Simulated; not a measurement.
Two G0W0 runs on B2O3 (Cmc2_1).

```xyz
10
Lattice="3.9087 -2.3092 0.0000 3.9087 2.3092 0.0000 0.0000 0.0000 4.1334" Properties=species:S:1:pos:R:3 pbc="T T T"
B     1.2899   -0.7364    1.7865
B     6.5274    0.7364    3.8532
B     1.2899    0.7364    3.8532
B     6.5274   -0.7364    1.7865
O     3.9087    1.1772    2.0659
O     3.9087   -1.1772    4.1327
O     6.1821    0.6018    2.4039
O     1.6352   -0.6018    0.3372
O     6.1821   -0.6018    0.3372
O     1.6352    0.6018    2.4039
```

The cell and positions are those that the Materials Project relaxed with its own functionals (PBE, PBE+U or r2SCAN), kept fixed.

The first (start LDA, 3×3×3 mesh, 169 empty bands, screening to 100 eV, PAW set soft_1 files; 1 × NVIDIA H100 80GB HBM3 (shared by 6 runs) with 2 threads of AMD EPYC 7R13 (Zen 3), shared host) gave, on its mesh: starting gap 8.43 eV, G0W0 gap 11.12 eV, RPA ε∞ (mean) 2.98, 9.7 s.

**Question.** The second changes files from PAW set soft_1 to hard PAW and mesh from 3×3×3 to 6×6×6. What does it give?

It gave: starting gap 8.39 eV, G0W0 gap 11.07 eV, RPA ε∞ (mean) 2.98, 2.3 min. The G0W0 gap moves by −0.05 eV, −0.03 eV from the start and −0.02 eV from the correction. Σc changes by −0.09 eV at the valence top and +0.04 eV at the conduction bottom, and Σx − Vxc between them by −0.15 eV.

Limits: not at the basis limit; coarse k mesh.

[Paths, hosts, dates, memory and timing lines, banners, echoed tables and standing remarks are left out of the program output.]

[Logs are printed without paths, hosts, clocks, repeated set-up lines and the standing remarks that a program may print on its own settings, such as how far it seeks lower states.]

[Runs of the session that timed out or met a known fault of the program may be left out.]

[Cells called generated may have been cut or substituted from an entry of the Crystallography Open Database or the Materials Project.]

[Hosts, paths, dates, database ids (printed as entryN), source tags and the programs' standing remarks are cut or masked in the printed files.]
